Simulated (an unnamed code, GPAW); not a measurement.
# Na2CO3: muon and muonium states

Aim: the sites at which an implanted muon comes to rest in Na2CO3, and what a muon-spin experiment would see there. The muon is a hydrogen atom in the runs.

Main program and level: unnamed code; DFT, PBE, plane-wave PAW, PAW set soft_1, spin-polarised where the cell is neutral, scalar-relativistic.

### 1. Set-up

The cell holds 25 atoms: 8 Na, 12 O, 4 C and 1 H. Its edges and angles: a = 5.211 Å, b = 5.211 Å, c = 12.145 Å, α = 90.0°, β = 90.0°, γ = 120.0°. It derives from Na2CO3. Nearest the centre at fractional (-0.006, 0.473, 0.002): H25 at 0.00 Å, O17 at 2.01 Å, O14 at 2.01 Å, Na5 at 2.11 Å, C24 at 2.14 Å, O9 at 2.14 Å, O20 at 2.14 Å, C21 at 2.15 Å. The cell carries charge +1.

### 2. Start at (-0.006, 0.473, 0.002), cell charge +1

The muon is put into a void, 2.01 Å from the nearest atom. The cell has one electron fewer, as for a bare positive muon.

input.yaml

```yaml
crystal:
  lattice:
    - [-5.21056985, 0.0, 0.0]
    - [2.60528493, 4.51248586, 0.0]
    - [0.0, 0.0, -12.1453153]
  atoms:
    - { symbol: Na, position: [0.0, 0.0, 0.5] }
    - { symbol: Na, position: [0.0, 0.0, 0.0] }
    - { symbol: Na, position: [0.0, 0.0, 0.25] }
    - { symbol: Na, position: [0.0, 0.0, 0.75] }
    - { symbol: Na, position: [0.666666667, 0.333333333, 0.125] }
    - { symbol: Na, position: [0.666666667, 0.333333333, 0.625] }
    - { symbol: Na, position: [0.333333333, 0.666666667, 0.375] }
    - { symbol: Na, position: [0.333333333, 0.666666667, 0.875] }
    - { symbol: O, position: [0.19036841, 0.80963159, 0.125] }
    - { symbol: O, position: [0.19036841, 0.80963159, 0.625] }
    - { symbol: O, position: [0.38073682, 0.19036841, 0.375] }
    - { symbol: O, position: [0.38073682, 0.19036841, 0.875] }
    - { symbol: O, position: [0.80963159, 0.19036841, 0.375] }
    - { symbol: O, position: [0.80963159, 0.19036841, 0.875] }
    - { symbol: O, position: [0.61926318, 0.80963159, 0.125] }
    - { symbol: O, position: [0.61926318, 0.80963159, 0.625] }
    - { symbol: O, position: [0.19036841, 0.38073682, 0.125] }
    - { symbol: O, position: [0.19036841, 0.38073682, 0.625] }
    - { symbol: O, position: [0.80963159, 0.61926318, 0.375] }
    - { symbol: O, position: [0.80963159, 0.61926318, 0.875] }
    - { symbol: C, position: [0.333333333, 0.666666667, 0.125] }
    - { symbol: C, position: [0.333333333, 0.666666667, 0.625] }
    - { symbol: C, position: [0.666666667, 0.333333333, 0.375] }
    - { symbol: C, position: [0.666666667, 0.333333333, 0.875] }
    - { symbol: H, position: [-0.00627, 0.47332, 0.00165] }
total_charge: 1
kpoints:
  mp_grid: { grid: [2, 2, 1] }
scf:
  lower_state_search: "off"
  occupations: { method: fermi_dirac, width: 0.02 }
hamiltonian:
  xc: pbe
  pseudopotentials: { kind: paw, paw: { folder: soft_1 } }
output:
  forces: true
# [... lines on directions and stored grids left out ...]
relax:
  f_tol: 0.03
  max_steps: 35
```

Run with:

```console
dft run input.yaml --threads 4 --pin off --max-ram 8192MiB --backend cpu --events-out ev --progress --plain --runs-dir out
```

Numbers of over 12 decimals in the logs are rounded to 6 here.

Log:

```text
Engine: dft, aarch64-unknown-linux-gnu
Pseudopotentials: kind: paw
Pseudopotential: Na, paw, valence charge 9, recommended cutoff 420 eV (normal), soft_1/Na.paw
Pseudopotential: O, paw, valence charge 6, recommended cutoff 420 eV (normal), soft_1/O.paw
Pseudopotential: C, paw, valence charge 4, recommended cutoff 420 eV (normal), soft_1/C.paw
Pseudopotential: H, paw, valence charge 1, recommended cutoff 420 eV (normal), soft_1/H.paw
Functional definition: PBE
  parameter kappa = 0.804
  parameter beta = 0.066725
  exchange = pbe_x(kappa = kappa, mu = beta*pi^2/3)
  correlation = pbe_c(beta = beta)
Crystal: 25 atoms, lattice volume = 285.568 Å³
Basis set: ecut = 420 eV, 5579 PW (Γ), exchange–correlation on 72×72×180 points (8 copies of the dense FFT grid, shifted against one another)
Bands: 105, of which v1, the nominal top of the filled ones, is band 80 counted from 1 (79 counted from 0)
Symmetry: 1 space group operations
Space group: P1 (ITA 1), of the structure as read, at distance tolerance 6.6e-5 Å
k-points: 4
Non-local potential: Na, projectors of the file, l = 0: 3, l = 1: 2, l = 2: 1
Non-local potential: O, projectors of the file, l = 0: 2, l = 1: 2, l = 2: 1
Non-local potential: C, projectors of the file, l = 0: 2, l = 1: 2, l = 2: 1
Non-local potential: H, projectors of the file, l = 0: 2, l = 1: 1
PAW form: soft (Blöchl's): semilocal exchange-correlation on the pseudo side does not see the compensation charge
PAW one-centre angular grid: Na, 110 points (default); XC on 64 Gauss nodes
PAW one-centre angular grid: O, 110 points (default); XC on 64 Gauss nodes
PAW one-centre angular grid: C, 110 points (default); XC on 64 Gauss nodes
PAW one-centre angular grid: H, 110 points (default); XC on 64 Gauss nodes
Initial density: superposition of atomic densities (chi_scale 0.1, normalization cell, long waves kept (reshape's long-wave potential 0.08 eV rms))
Initial wavefunctions: pseudopotential atomic-orbital guess
Functional: x = pbe(κ = 0.804, μ = 0.219515), c = pbe(β = 0.066725)
SCF iter   1: F=—  HF=-19747.383454 eV  |F-HF|=—  |Δ(HF+E_count)|=         —  Δρ=1.19e-1  dr2=3.75e1  ethr=3.10e-3  ⟨swp⟩=6.0  Hψ=1581  notcnv=0  defer=2
preconditioner: auto → Resta (q_TF=auto, 2.477 Å⁻¹)  ε∞=2.9  [insulator: Δε(μ)=0.704 eV  Ē_g=15.791 eV  σ=0.020 eV  W_gap=1.00  n_scr=68 (ndim 8)  ℏωp=21.5 eV  f_vac=0.000  D(μ)=0.00/eV (n_scr^D=0)  ε∞_Penn≈2.9]
SCF iter   2: F=—  HF=-19735.034658 eV  |F-HF|=—  |Δ(HF+E_count)|=    1.23e1  Δρ=4.91e-2  dr2=1.03e1  ethr=3.10e-3  ⟨swp⟩=3.0  Hψ=861  notcnv=0  defer=71
SCF iter   3: F=—  HF=-19732.831150 eV  |F-HF|=—  |Δ(HF+E_count)|=    2.20e0  Δρ=1.92e-2  dr2=1.26e0  ethr=3.10e-3  ⟨swp⟩=2.8  Hψ=704  notcnv=0  defer=71
[...]
NSCF: frozen V_eff on 4 k-points
[...]
SCF converged after 7 iterations
Free energy (F): -19736.624610 eV
Harris-Foulkes:  -19736.624610 eV  (|F-HF|=3.47e-9)
Internal energy: -19736.624610 eV  (E = F + TS)
E sigma→0 (E₀):  -19736.624610 eV
Fermi energy:    5.733891 eV
[...]
--- Forces (eV/Å), atoms counted from 1 ---
  atom   1  Na    -0.00047805     0.00041803    -0.00426959
  atom   2  Na     0.00188369     0.00072160     0.00124651
  atom   3  Na     0.00068929     0.00016252    -0.00093381
  atom   4  Na    -0.00111067    -0.00183906    -0.00009155
  atom   5  Na    -0.00107503     0.00091065     0.00238791
  atom   6  Na    -0.00017316    -0.00028859    -0.00274918
  atom   7  Na     0.00061387     0.00075603    -0.00335562
  atom   8  Na    -0.00065632     0.00032223     0.00193040
[...]
atom  22  C     -0.00775912    -0.00402019    -0.00763802
  atom  23  C      0.00020584     0.01136386     0.01231986
  atom  24  C      0.00431309     0.00747759    -0.00567592
  atom  25  H      0.00004453    -0.00448628     0.00199973
  max |Σ_I F_I| component: 6.21e-5 eV/Å
--- Band table (eV) ---
  k-point 0: bands = [... 76 lower, 2.4977, 3.0002, 3.7463, 3.9245, 7.5433, 7.8885, 8.5345, 9.0146, ... 21 higher]
  k-point 1: bands = [... 76 lower, 2.4526, 3.0660, 3.6479, 3.7503, 7.9340, 8.6562, 9.1079, 9.3015, ... 21 higher]
  k-point 2: bands = [... 76 lower, 2.5411, 2.9934, 3.5812, 3.7334, 8.1431, 8.8157, 9.3072, 9.4368, ... 21 higher]
  k-point 3: bands = [... 76 lower, 2.4615, 2.9993, 3.6102, 3.7984, 8.0332, 8.6291, 9.2001, 9.3515, ... 21 higher]
--- Relaxed structure (29 steps of the walk, 27 accepted, 0 SCFs on fresh bases) ---
  F+E_penalty+E_count = -19736.62461041 eV   max|allowed force component| = 1.232e-2 eV/Å
  atoms:
    - { symbol: Na, position: [-0.00196756, 0.089565, 0.500150] }
    - { symbol: Na, position: [-0.00137524, -0.120510, -0.00758338] }
    - { symbol: Na, position: [-0.076213, -0.039590, 0.256787] }
    - { symbol: Na, position: [0.077664, 0.044445, 0.745021] }
    - { symbol: Na, position: [0.599034, 0.252510, 0.160652] }
    - { symbol: Na, position: [0.724873, 0.441198, 0.618095] }
    - { symbol: Na, position: [0.278358, 0.712022, 0.391736] }
    - { symbol: Na, position: [0.391637, 0.650605, 0.836240] }
    - { symbol: O, position: [0.195962, 0.774198, 0.150743] }
    - { symbol: O, position: [0.221019, 0.862194, 0.589326] }
    - { symbol: O, position: [0.335271, 0.292136, 0.349550] }
    - { symbol: O, position: [0.440782, 0.105459, 0.886062] }
    - { symbol: O, position: [0.702856, 0.184219, 0.353979] }
    - { symbol: O, position: [0.926417, 0.252157, 0.904769] }
    - { symbol: O, position: [0.561095, 0.671354, 0.118007] }
    - { symbol: O, position: [0.664936, 0.952931, 0.649900] }
    - { symbol: O, position: [0.080874, 0.315167, 0.098026] }
    - { symbol: O, position: [0.285575, 0.483528, 0.640565] }
    - { symbol: O, position: [0.785826, 0.630695, 0.410482] }
    - { symbol: O, position: [0.790336, 0.568197, 0.838542] }
    - { symbol: C, position: [0.292244, 0.602828, 0.123376] }
    - { symbol: C, position: [0.391117, 0.766519, 0.625826] }
    - { symbol: C, position: [0.607505, 0.368810, 0.372443] }
    - { symbol: C, position: [0.711942, 0.308122, 0.875793] }
    - { symbol: H, position: [0.00796103, 0.304561, 0.013164] }
```

Wall time 61 s (4 threads of Arm Neoverse V1, shared host); peak memory 0.84 GiB; 3.8 min of CPU time.

The steps of the relaxation (22 of 29):

| step | energy less that of the first step (eV) | largest force component (eV/Å) |
| --- | --- | --- |
| 1 | 0.0000 | 1.4419 |
| 2 | -0.3835 | 1.5776 |
| 4 | -1.6749 | 2.0332 |
| 5 | -2.7258 | 1.3384 |
| 6 | -3.0251 | 2.9136 |
| 8 | -3.5550 | 0.4023 |
| 9 | -3.6422 | 0.6842 |
| 10 | -3.7114 | 0.7076 |
| 12 | -3.9942 | 0.2585 |
| 13 | -4.0156 | 0.3726 |
| 14 | -4.0334 | 0.2036 |
| 16 | -4.0416 | 0.1158 |
| 17 | -4.0437 | 0.0662 |
| 18 | -4.0487 | 0.1190 |
| 20 | -4.0590 | 0.2212 |
| 21 | -4.0657 | 0.1267 |
| 22 | -4.0742 | 0.1026 |
| 24 | -4.0804 | 0.0708 |
| 25 | -4.0812 | 0.0504 |
| 26 | -4.0808 | 0.0470 |
| 28 | -4.0817 | 0.0413 |
| 29 | -4.0821 | 0.0123 |

Relaxation steps 26, 28 were tried and not accepted.

The atoms that moved most (Å):

| atom | dx | dy | dz | length |
| --- | --- | --- | --- | --- |
| H25 | -0.514 | -0.762 | -0.140 | 0.929 |
| O11 | 0.502 | 0.459 | 0.309 | 0.747 |
| O16 | 0.135 | 0.647 | -0.302 | 0.727 |
| O12 | -0.534 | -0.383 | -0.134 | 0.671 |
| O14 | -0.448 | 0.279 | -0.362 | 0.639 |
| O15 | -0.057 | -0.624 | 0.085 | 0.632 |
| Na2 | -0.307 | -0.544 | 0.092 | 0.631 |
| O13 | 0.540 | -0.028 | 0.255 | 0.598 |

Final coordinates:

```
Na O C H
1.0
    -5.21057    0.00000    0.00000
     2.60528    4.51249    0.00000
     0.00000    0.00000  -12.14532
Na O C H
8 12 4 1
Direct
  0.99803 0.08957 0.50015
  0.99862 0.87949 0.99242
  0.92379 0.96041 0.25679
  0.07766 0.04444 0.74502
  0.59903 0.25251 0.16065
  0.72487 0.44120 0.61809
  0.27836 0.71202 0.39174
  0.39164 0.65060 0.83624
  0.19596 0.77420 0.15074
  0.22102 0.86219 0.58933
  0.33527 0.29214 0.34955
  0.44078 0.10546 0.88606
  0.70286 0.18422 0.35398
  0.92642 0.25216 0.90477
  0.56110 0.67135 0.11801
  0.66494 0.95293 0.64990
  0.08087 0.31517 0.09803
  0.28557 0.48353 0.64056
  0.78583 0.63070 0.41048
  0.79034 0.56820 0.83854
  0.29224 0.60283 0.12338
  0.39112 0.76652 0.62583
  0.60751 0.36881 0.37244
  0.71194 0.30812 0.87579
  0.00796 0.30456 0.01316
```

Nearest to the muon at the end: O 1.09 Å, O 1.37 Å, C 2.02 Å, Na 2.21 Å, C 2.28 Å, Na 2.69 Å. The second moment of the nuclear dipoles gives a zero-field width Δ of 0.134 μs⁻¹.

### 3. Start at (0.378, 0.821, 0.121), cell charge +1

The muon is put 0.72 Å from its nearest atom, a rough guess at a bonding site. The cell has one electron fewer, as for a bare positive muon.

Edit input.yaml of step 2 so:

```diff
@@ -30,3 +30,3 @@
     - { symbol: C, position: [0.666666667, 0.333333333, 0.875] }
-    - { symbol: H, position: [-0.00627, 0.47332, 0.00165] }
+    - { symbol: H, position: [0.37823, 0.82071, 0.12088] }
 total_charge: 1
@@ -42,3 +42,2 @@
   forces: true
-# [... lines on directions and stored grids left out ...]
 relax:
```

Log:

```text
[...]
Crystal: 25 atoms, lattice volume = 285.568 Å³
Basis set: ecut = 420 eV, 5579 PW (Γ), exchange–correlation on 72×72×180 points (8 copies of the dense FFT grid, shifted against one another)
Bands: 105, of which v1, the nominal top of the filled ones, is band 80 counted from 1 (79 counted from 0)
Symmetry: 1 space group operations
[...]
k-points: 4
[...]
SCF iter   1: F=—  HF=-19737.933509 eV  |F-HF|=—  |Δ(HF+E_count)|=         —  Δρ=1.21e-1  dr2=3.67e1  ethr=3.10e-3  ⟨swp⟩=6.0  Hψ=1624  notcnv=0  defer=11
[...]
SCF iter  12: F=-19722.743816 eV  HF=-19722.743831 eV  |F-HF|=1.46e-5  |Δ(HF+E_count)|=   1.21e-5  Δρ=4.48e-5  dr2=1.56e-5  ethr=1.41e-8  ⟨swp⟩=3.5  Hψ=1221  notcnv=0
SCF 1 converged in 12 iterations: F = -19722.743816 eV  dr2 = 1.56e-5
[...]
- { symbol: Na, position: [0.425778, 0.686086, 0.400283] }
    - { symbol: Na, position: [0.251477, 0.638994, 0.842976] }
    - { symbol: O, position: [0.149467, 0.734099, 0.063441] }
    - { symbol: O, position: [0.175801, 0.714797, 0.651980] }
    - { symbol: O, position: [0.458851, 0.149884, 0.384299] }
    - { symbol: O, position: [0.321565, 0.111715, 0.912497] }
    - { symbol: O, position: [0.936784, 0.285491, 0.414179] }
    - { symbol: O, position: [0.770430, 0.237349, 0.845500] }
    - { symbol: O, position: [0.602369, 0.908701, 0.141029] }
    - { symbol: O, position: [0.618053, 0.791762, 0.593364] }
    - { symbol: O, position: [0.253859, 0.422944, 0.149657] }
    - { symbol: O, position: [0.274257, 0.340589, 0.651581] }
    - { symbol: O, position: [0.818651, 0.609796, 0.341836] }
    - { symbol: O, position: [0.659920, 0.592425, 0.887588] }
    - { symbol: C, position: [0.348281, 0.688097, 0.121336] }
    - { symbol: C, position: [0.355014, 0.614036, 0.631677] }
    - { symbol: C, position: [0.738200, 0.347247, 0.381106] }
    - { symbol: C, position: [0.589071, 0.318950, 0.881603] }
    - { symbol: H, position: [0.258089, 0.913074, 0.00952664] }
[key lines of the parts left out:]
SCF converged after 2 iterations
Free energy (F): -19736.696529 eV
Fermi energy:    5.680418 eV
```

Elapsed: 50 s, on 4 threads; peak memory 0.78 GiB; 3.1 min of CPU time.

Step by step (22 of 29):

| step | energy less that of the first step (eV) | largest force component (eV/Å) |
| --- | --- | --- |
| 1 | 0.0000 | 51.3475 |
| 2 | -8.4997 | 12.7533 |
| 4 | -11.4221 | 3.0059 |
| 5 | -11.7974 | 2.0489 |
| 6 | -12.0542 | 1.3603 |
| 8 | -12.6010 | 0.6976 |
| 9 | -12.7428 | 0.3208 |
| 10 | -12.8560 | 0.4483 |
| 12 | -13.1487 | 1.3672 |
| 13 | -13.3650 | 0.9694 |
| 14 | -13.5561 | 0.8763 |
| 16 | -13.8050 | 0.3590 |
| 17 | -13.8430 | 0.8343 |
| 18 | -13.8967 | 0.6308 |
| 20 | -13.9453 | 0.2292 |
| 21 | -13.9497 | 0.1472 |
| 22 | -13.9507 | 0.1074 |
| 24 | -13.9521 | 0.0493 |
| 25 | -13.9525 | 0.0495 |
| 26 | -13.9526 | 0.0534 |
| 28 | -13.9527 | 0.0081 |
| 29 | -13.9527 | 0.0081 |

The atoms that moved most (Å):

| atom | dx | dy | dz | length |
| --- | --- | --- | --- | --- |
| H25 | 0.867 | 0.417 | 1.352 | 1.659 |
| O9 | 0.016 | -0.341 | 0.748 | 0.822 |
| O13 | -0.415 | 0.429 | -0.476 | 0.763 |
| O20 | 0.710 | -0.121 | -0.153 | 0.736 |
| Na2 | 0.618 | 0.222 | 0.090 | 0.663 |
| O18 | -0.542 | -0.181 | -0.323 | 0.656 |
| O15 | 0.346 | 0.447 | -0.195 | 0.598 |
| O12 | 0.103 | -0.355 | -0.455 | 0.587 |

Nearest to the muon at the end: O 1.04 Å, O 1.49 Å, C 2.00 Å, Na 2.28 Å, O 2.41 Å, Na 2.47 Å. The second moment of the nuclear dipoles gives a zero-field width Δ of 0.133 μs⁻¹.

(Continued in part 2 of 2.)

[Logs are printed without paths, hosts, clocks, repeated set-up lines and the standing remarks that a program may print on its own settings, such as how far it seeks lower states.]

[Hosts, paths, dates, database ids (printed as entryN), source tags and the programs' standing remarks are cut or masked in the printed files.]
